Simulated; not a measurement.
# V_P in BP (F-43m), charge 0, part 2 of 2

Aim: the structure, spin and electronic states of V_P in BP (F-43m) with charge 0. The model is a cell of 54 host atoms with 1 P taken out.

Plane-wave PAW DFT, r2SCAN; relaxation and single points of a defect supercell.

So far: The structure; Geometry, r2SCAN.

## (3) Single point

Level of this step: plane-wave PAW DFT, r2SCAN; single point of a neutral defect supercell on the structure relaxed with r2SCAN; PAW set soft_1.

This run also reports how far each state near the gap is spread, and the spin density at the nuclei.

Contents of q0_M1.point/input.yaml:

```yaml
crystal:
  checkpoint: "../q0_M1.relax.run"
  host: checkpoint
basis:
  ecutwfc: 500
  xc_grid: 2
hamiltonian:
  xc: r2scan
  pseudopotentials: { kind: paw, paw: { folder: soft_1 } }
kpoints:
  mp_grid: { grid: [2, 2, 2], shift: [0.5, 0.5, 0.5] }
magnetization:
  spin_polarized: true
  initial_magnetization: 1
  spin_locking: { lock_magnetization: hard }
scf:
  occupations: { method: fixed }
  max_iter: 60
output:
  forces: true
  eigenvalues: true
  charged_corrections:
    epsilon: 9.31
    static_epsilon: 9.42
    defect_position: [0.25, 0.583333, 0.583333]
  eigenstates: { localisation: true }
  populations: true
  efg: {}
  band_densities: [{ bands: [v1, v1] }, { bands: [c1, c1] }]
  write_density: true
  write_potential: true
  volumetric_format: npy
checkpoint:
  read: "../q0_M1.relax.run"
  write: "../q0_M1.point.run"
  compress: false
  write_wavefunctions: false
  write_every: 100000
```

Started as:

```
$ dft run input.yaml --threads 4 --pin off --max-ram 7536MiB --backend cpu --events-out ev --progress --plain --runs-dir out
```

Numbers of over 12 decimals in the logs are rounded to 6 here.

The log of the run:

```text
[...]
crystal.checkpoint: the structure is that of <dir>, a `relax` run, at its step 6: its result, under r2scan at a charge of 0 e; 53 atoms read, 0 with a starting moment; crystal.structure_sha256 for this input is
[...]
Crystal: 53 atoms, lattice volume = 658.912 Å³
Basis set: ecut = 500 eV, 16625 PW (Γ), exchange–correlation on 144×144×144 points (8 copies of the dense FFT grid, shifted against one another)
Bands: 159, of which v1, the nominal top of the filled ones, is band 106 counted from 1 (105 counted from 0)
Symmetry: 1 space group operations
[...]
k-points: 4 of 8 (time reversal used)
[...]
Stability of the state it starts from, as read at its close in the collinear treatment: not read, because the mixer in use, unlike msr1, does not test its closes by its own steps (another_mixer); its run was given moments
Starting moments: Σ|m| = 1 μB on 53 of 53 sites; this step starts from the density that it was given
[...]
SCF iter   1: F=—  HF=-23984.977380 eV  |F-HF|=—  |Δ(HF+E_count)|=         —  Δρ=4.04e-7 (↑4.04e-7 ↓3.93e-7)  dr2=5.31e-9  dr2_τ=1.17e-11  dr2_m=4.55e-12  M=1.000 μB ∫|m|=1.191 μB  β_m=1.20  ethr=8.04e-12  ⟨swp⟩=3.5  Hψ=2986  notcnv=0
[...]
SCF iter   2: F=-23984.977380 eV  HF=-23984.977380 eV  |F-HF|=3.33e-9  |Δ(HF+E_count)|=   2.07e-9  Δρ=3.18e-7 (↑3.18e-7 ↓3.15e-7)  dr2=3.30e-9  dr2_τ=7.46e-12  dr2_m=9.03e-13  M=1.000 μB ∫|m|=1.191 μB  ethr=2.52e-12  ⟨swp⟩=8.1  Hψ=5534  notcnv=0
SCF 1 converged in 2 iterations: F = -23984.977380 eV  dr2 = 3.30e-9
[...]
this state was not tested for a lower state beside it, because the mixer in use, unlike msr1, does not test its closes by its own steps (another_mixer; see scf.mixing.algorithm and scf.lower_state_search)
SCF converged after 2 iterations
Magnetization: 1.0000 μB (106.0000 up, 105.0000 down)
Absolute magnetization: 1.1939 μB (∫|ρ↑−ρ↓|, with the PAW one-centre terms)
[...]
Per-site moments (μB) at R_I (Å): [(0.0019613, 0.822026), (-0.000793669, 0.822385), (0.00344569, 0.821084), [... 50 left out ...]
Free energy (F): -23984.977380 eV
[...]
Internal energy: -23984.977380 eV  (E = F + TS)
E sigma→0 (E₀):  -23984.977380 eV
Fermi energy:    9.445329 (↑ 9.445329, ↓ 8.342779) eV
[...]
--- Forces (eV/Å), atoms counted from 1 ---
  atom   1  B      0.00135345    -0.00090055    -0.00083859
  atom   2  P      0.00033540     0.00061390     0.00255244
  [... 1 atom left out ...]
  atom   4  P      0.00377869     0.00165625     0.00402319
  [... 1 atom left out ...]
  atom   6  P     -0.00116682    -0.00233320     0.00322653
  [... 4 atoms left out ...]
  atom  11  P      0.00116720     0.00182062    -0.00111805
  [... 4 atoms left out ...]
  atom  16  B     -0.01296064     0.00751611     0.00561640
  [... 4 atoms left out ...]
  atom  21  P      0.00354305    -0.00414125    -0.00563977
  [... 3 atoms left out ...]
  atom  25  P      0.00054871    -0.00480897    -0.00105116
  [... 1 atom left out ...]
  atom  27  P      0.00099617     0.00093604     0.00197695
  atom  28  B     -0.00706121     0.00506800    -0.00070695
  [... 3 atoms left out ...]
  atom  32  B     -0.00571387     0.00622222     0.00060781
  [... 1 atom left out ...]
  atom  34  B     -0.00792038    -0.00047663    -0.00636585
  [... 19 atoms left out ...]
  max |Σ_I F_I| component: 5.03e-3 eV/Å
--- PAW observables at the nuclei: V_zz in 10²¹ V/m², potentials from the cell's mean, atoms counted from 1 ---
  [... 6 lines on atoms farther from the defect left out ...]
  atom   4  P  V_zz =    +0.793926   η = 0.5814   by run symmetry: allowed
            electrostatic potential = -1493.995053 V   contact ρ = 16084.240010 e/Å³   contact ρ_s (e/Å³): all electrons +0.001228, valence +0.006521
  [... 2 lines on atoms farther from the defect left out ...]
  atom   6  P  V_zz =    +0.885926   η = 0.8896   by run symmetry: allowed
[...]
atom  11  P  V_zz =    +1.009229   η = 0.8179   by run symmetry: allowed
[...]
atom  16  B  V_zz =    +1.596999   η = 0.0229   by run symmetry: allowed
[...]
atom  21  P  V_zz =    +0.886092   η = 0.8818   by run symmetry: allowed
[...]
atom  25  P  V_zz =    +0.885796   η = 0.8842   by run symmetry: allowed
[...]
atom  27  P  V_zz =    +1.009017   η = 0.8142   by run symmetry: allowed
[...]
atom  28  B  V_zz =    +1.590746   η = 0.0219   by run symmetry: allowed
[...]
atom  32  B  V_zz =    +1.592868   η = 0.0219   by run symmetry: allowed
[...]
atom  34  B  V_zz =    +1.563134   η = 0.0009   by run symmetry: allowed
[...]
--- Band table (eV; the first three rows and the last of 8) ---
[...]
[... further k-points left out ...]
--- Löwdin populations: 53 sites ---
  site symbol       q [e]    m [muB]
     0      B      3.5972     0.0038
     1      P      4.3413    -0.0014
  [... 1 atom left out ...]
     3      P      4.3129    -0.0082
  [... 1 atom left out ...]
     5      P      4.3117    -0.0117
  [... 4 atoms left out ...]
    10      P      4.3083    -0.0065
  [... 4 atoms left out ...]
    15      B      3.5222     0.2501
  [... 4 atoms left out ...]
    20      P      4.3119    -0.0117
  [... 3 atoms left out ...]
    24      P      4.3118    -0.0117
  [... 1 atom left out ...]
    26      P      4.3084    -0.0065
    27      B      3.5221     0.2494
  [... 3 atoms left out ...]
    31      B      3.5221     0.2495
  [... 1 atom left out ...]
    33      B      3.5337     0.1484
  [... 19 atoms left out ...]
  spilling = 0.008544 (of n_electrons = 211.000000)
--- Band densities, each state counted as filled ---
  window                                       electrons  max residual (eV)  cut levels
  bands: [v1, v1]                    1.000000 + 1.000000             3.2e-5           0
  bands: [c1, c1]                    1.000000 + 1.000000             4.2e-5           1
```

Wall time 38 s (4 threads of Intel Xeon Platinum 8375C at 2.90GHz (Ice Lake), shared host); peak memory 3 GiB.

States next to the filling edge at the first k-point, on the run's own zero (eigenstates.tsv). The participation number counts the atoms that a state is spread over, of 53; bands count from 0.

```
spin  band  energy (eV)  occupation  participation  largest share on  share
down    99        6.997        1.00           47.1               B22   0.03
down   100        6.997        1.00           47.1               B52   0.03
down   101        7.088        1.00           46.2                B9   0.03
down   102        7.710        1.00           10.7               B34   0.15
down   103        7.797        1.00           47.2                B9   0.03
down   104        7.798        1.00           47.2                B9   0.03
down   105        9.857        0.00            9.2               B34   0.30
down   106       10.129        0.00           44.5               B16   0.07
down   107       10.130        0.00           44.6               B28   0.07
down   108       10.349        0.00           46.7               B34   0.05
down   109       10.418        0.00           35.2               B16   0.10
  up   100        6.977        1.00           46.6               B26   0.03
  up   101        7.052        1.00           44.7                B9   0.04
  up   102        7.191        1.00           12.1               B34   0.14
  up   103        7.757        1.00           45.9                B9   0.03
  up   104        7.757        1.00           45.9                B9   0.03
  up   105        9.445        1.00            6.2               B34   0.38
  up   106        9.765        0.00            8.8               B16   0.30
  up   107        9.766        0.00            8.8               B28   0.26
  up   108       10.253        0.00           48.6               B32   0.04
  up   109       10.254        0.00           48.6               B28   0.04
  up   110       10.305        0.00           49.1               B34   0.03
```

Under r2SCAN at the first k-point of a 2×2×2 shifted mesh, the highest filled state is spin up, spread over 6 of 53 atoms, and the lowest empty one, 0.32 eV above it, is spin up, spread over 9 of 53 atoms.

Löwdin populations of the atoms near the centre, and their excess over far atoms of the same element, which can also hold differences between inequivalent host sites (the log counts sites from 0):

```
atom  distance from the centre (Å)  electrons  excess
 B28                          2.19      3.522  -0.066
 B32                          2.19      3.522  -0.066
 B16                          2.20      3.522  -0.066
 B34                          2.20      3.534  -0.054
 P21                          3.23      4.312  -0.028
  P6                          3.24      4.312  -0.028
 P25                          3.24      4.312  -0.028
 P27                          3.24      4.308  -0.031
```

The largest moments in the atoms' spheres: B16 0.10, B32 0.10, B28 0.10, B34 0.07, B48 0.01, B40 0.01 μB.

Isotropic hyperfine couplings from the contact spin densities (Fermi contact term with core polarisation, no dipolar part), the largest:

```csv
atom,isotope,distance from the centre (Å),contact spin density (e/Å³),A (MHz)
B28,11B,2.19,0.425,90.3
B32,11B,2.19,0.424,90.1
B16,11B,2.20,0.421,89.6
B34,11B,2.20,0.311,66.0
B48,11B,5.02,0.163,34.6
B40,11B,5.01,0.163,34.6
B18,11B,5.01,0.162,34.5
B52,11B,5.02,0.120,25.5
B30,11B,5.02,0.120,25.5
B22,11B,5.01,0.120,25.5
```

Spin density in the ac plane at fractional y = 0.583, through the centre, with atoms of P within 0.45 Å of it.

Ten even steps from '0' (-0.005 e/Å³) to '9' (0.051 e/Å³), each cell a mean:
```
110000111110000000011100000
000000001000000000000000000
000000000000000000000001100
000000100011000000000011100
121101111011100000000011100
343111123101110000100011100
586310124421111001111001101
598521014652000001121100100
267521001343100011122110000
124321000122210011111111000
011211100011110000111111100
000111111110000000000000000
000011234321100000000000000
110001247753100000000000000
111000137985210001100000000
011000013554210001100000000
000000000011000000000000000
000000000010000000000000000
000000100111111100000000000
000001110011111000000000000
000001111000110001111000000
000000112100000001221100000
000000112210000001232110000
110000111111000000122110000
```
Columns run along a (9.8 Å), rows up along c (9.8 Å). Atoms in or near the plane, at fractional coordinates: P at (0.25, 0.25), P at (0.25, 0.92), P at (0.58, 0.25), P at (0.58, 0.58), P at (0.58, 0.92), P at (0.92, 0.25), P at (0.92, 0.58), P at (0.92, 0.92).

Electrostatic potential energy in the ac plane at fractional y = 0.583, through the centre, with atoms of P within 0.45 Å of it. With pseudopotentials it is smooth inside the atoms' cores, unlike the true potential.

Ten even steps from '0' (-41 eV) to '9' (13 eV), each cell a mean:
```
888851026888851026888851026
789860002789861002789861001
589984000589984000589984000
589998522589998522589998522
789999877789999877789999877
899999998889999988889999988
789999998778888887678988887
788999999878865578767875578
889999999988851026888851026
789999999999851002789861001
589999999999984000589984000
589999999999998522589998522
789999999999999877789999877
889999999999999988889999988
678888898889988887678888888
767864578778865578767875578
888851026878851026888851026
788861002688851002788861002
589984000589984000589984000
589998533589998523689998522
789999877889999877889999877
889999988889999988889999988
678888887678888887678988887
667875678767875578667875578
```
Columns run along a (9.8 Å; values clipped at the 3rd and 97th percentile), rows up along c (9.8 Å). Atoms in or near the plane, at fractional coordinates: P at (0.25, 0.25), P at (0.25, 0.92), P at (0.58, 0.25), P at (0.58, 0.58), P at (0.58, 0.92), P at (0.92, 0.25), P at (0.92, 0.58), P at (0.92, 0.92).

Valence density in the ac plane at fractional y = 0.583, through the centre, with atoms of P within 0.45 Å of it. It is the smooth field of the valence electrons, not physical close to the nuclei.

Values in e/Å³, 13 rows by 16 columns, each cell a mean:
```
0.52 0.41 0.68 0.50 0.55 0.60 0.39 0.57 0.63 0.43 0.68 0.43 0.46 0.71 0.40 0.67
0.47 0.18 0.26 0.46 0.46 0.57 0.24 0.19 0.42 0.44 0.58 0.34 0.16 0.35 0.47 0.52
0.47 0.14 0.06 0.18 0.53 0.62 0.28 0.10 0.14 0.43 0.65 0.36 0.12 0.11 0.34 0.67
0.42 0.18 0.06 0.06 0.17 0.39 0.43 0.34 0.28 0.33 0.47 0.45 0.32 0.27 0.34 0.47
0.46 0.20 0.07 0.04 0.06 0.15 0.34 0.63 0.65 0.56 0.65 0.46 0.53 0.69 0.53 0.72
0.47 0.15 0.06 0.04 0.04 0.05 0.10 0.27 0.51 0.29 0.57 0.35 0.24 0.49 0.36 0.45
0.49 0.14 0.05 0.05 0.07 0.07 0.05 0.06 0.20 0.55 0.69 0.33 0.10 0.13 0.41 0.71
0.48 0.28 0.17 0.16 0.20 0.22 0.19 0.16 0.17 0.30 0.49 0.41 0.22 0.16 0.23 0.44
0.49 0.50 0.61 0.52 0.59 0.51 0.46 0.57 0.55 0.58 0.58 0.48 0.53 0.59 0.53 0.61
0.50 0.31 0.55 0.45 0.38 0.64 0.37 0.49 0.60 0.28 0.62 0.39 0.35 0.63 0.30 0.54
0.46 0.15 0.15 0.40 0.62 0.59 0.23 0.14 0.32 0.56 0.65 0.32 0.12 0.22 0.49 0.66
0.48 0.20 0.10 0.17 0.42 0.53 0.28 0.12 0.13 0.32 0.55 0.38 0.15 0.11 0.23 0.52
0.48 0.45 0.43 0.41 0.47 0.49 0.46 0.44 0.42 0.46 0.50 0.47 0.44 0.42 0.43 0.49
```
Columns run along a (9.8 Å), rows up along c (9.8 Å). Atoms in or near the plane, at fractional coordinates: P at (0.25, 0.25), P at (0.25, 0.92), P at (0.58, 0.25), P at (0.58, 0.58), P at (0.58, 0.92), P at (0.92, 0.25), P at (0.92, 0.58), P at (0.92, 0.92).

From the caveats of place-levels on the r2SCAN run of this state at a 2×2×2 shifted mesh, each cut to its opening words:

- charge 0 (1 μB): its alignment with the host at atomic sites is doubtful: the mean over the far sites moves by -0.0755 eV from their farther parts to their nearer, more than [...]
- charge 0 (1 μB): flagged: stability check not made

## (4) What came out

* charge: 0
* total moment: 1.00 μB, locked in the input
* energy gained in the first finished relaxation of this state as set up: 1.91 eV, from the randomly displaced start
* largest displacement from the ideal sites: 0.21 Å
* atoms nearest to the centre: B 2.19, B 2.19, B 2.20, B 2.20, P 3.23, P 3.24, P 3.24, P 3.24, P 3.24, P 3.24, P 3.24, P 3.24, P 3.24, P 3.24 Å
* highest filled state at the first k-point: spin up, spread over 6 of 53 atoms
* lowest empty state at the first k-point: 0.32 eV above it, spin up, spread over 9 of 53 atoms
* largest contact hyperfine coupling: 90 MHz (11B, B28)

What this shows: At charge 0 the cell relaxes by 1.91 eV from its start (a figure that depends in part on that start) in its first finished relaxation; after the last one (r2SCAN) atoms stand up to 0.21 Å from the ideal sites; at the first k-point the highest filled state is spread over 6 of 53 atoms and the lowest empty one lies 0.32 eV above it. place-levels (r2SCAN) holds charge 0 at 1 μB, and puts (+1/0) at 0.68 eV and (0/−1) at 1.46 eV above the valence top, with a gap of 1.47 eV. The energy fell by 1.915 eV from the randomly displaced start; against the sites as typed, B34 ends farthest off, by 0.21 Å, once the mean shift is taken out. Limits: r2SCAN makes the gap too small and tends to spread out bound carriers.

[Logs are printed without paths, hosts, clocks, repeated set-up lines and the standing remarks that a program may print on its own settings, such as how far it seeks lower states.]

[Hosts, paths, dates, database ids (printed as entryN), source tags and the programs' standing remarks are cut or masked in the printed files.]

[A defect's name tells the site on which it was built; relaxed atoms can leave that site.]

[For some hosts the program warned that the k-mesh of the response run may be too coarse for force constants and the static dielectric constant; such warnings are not shown here.]
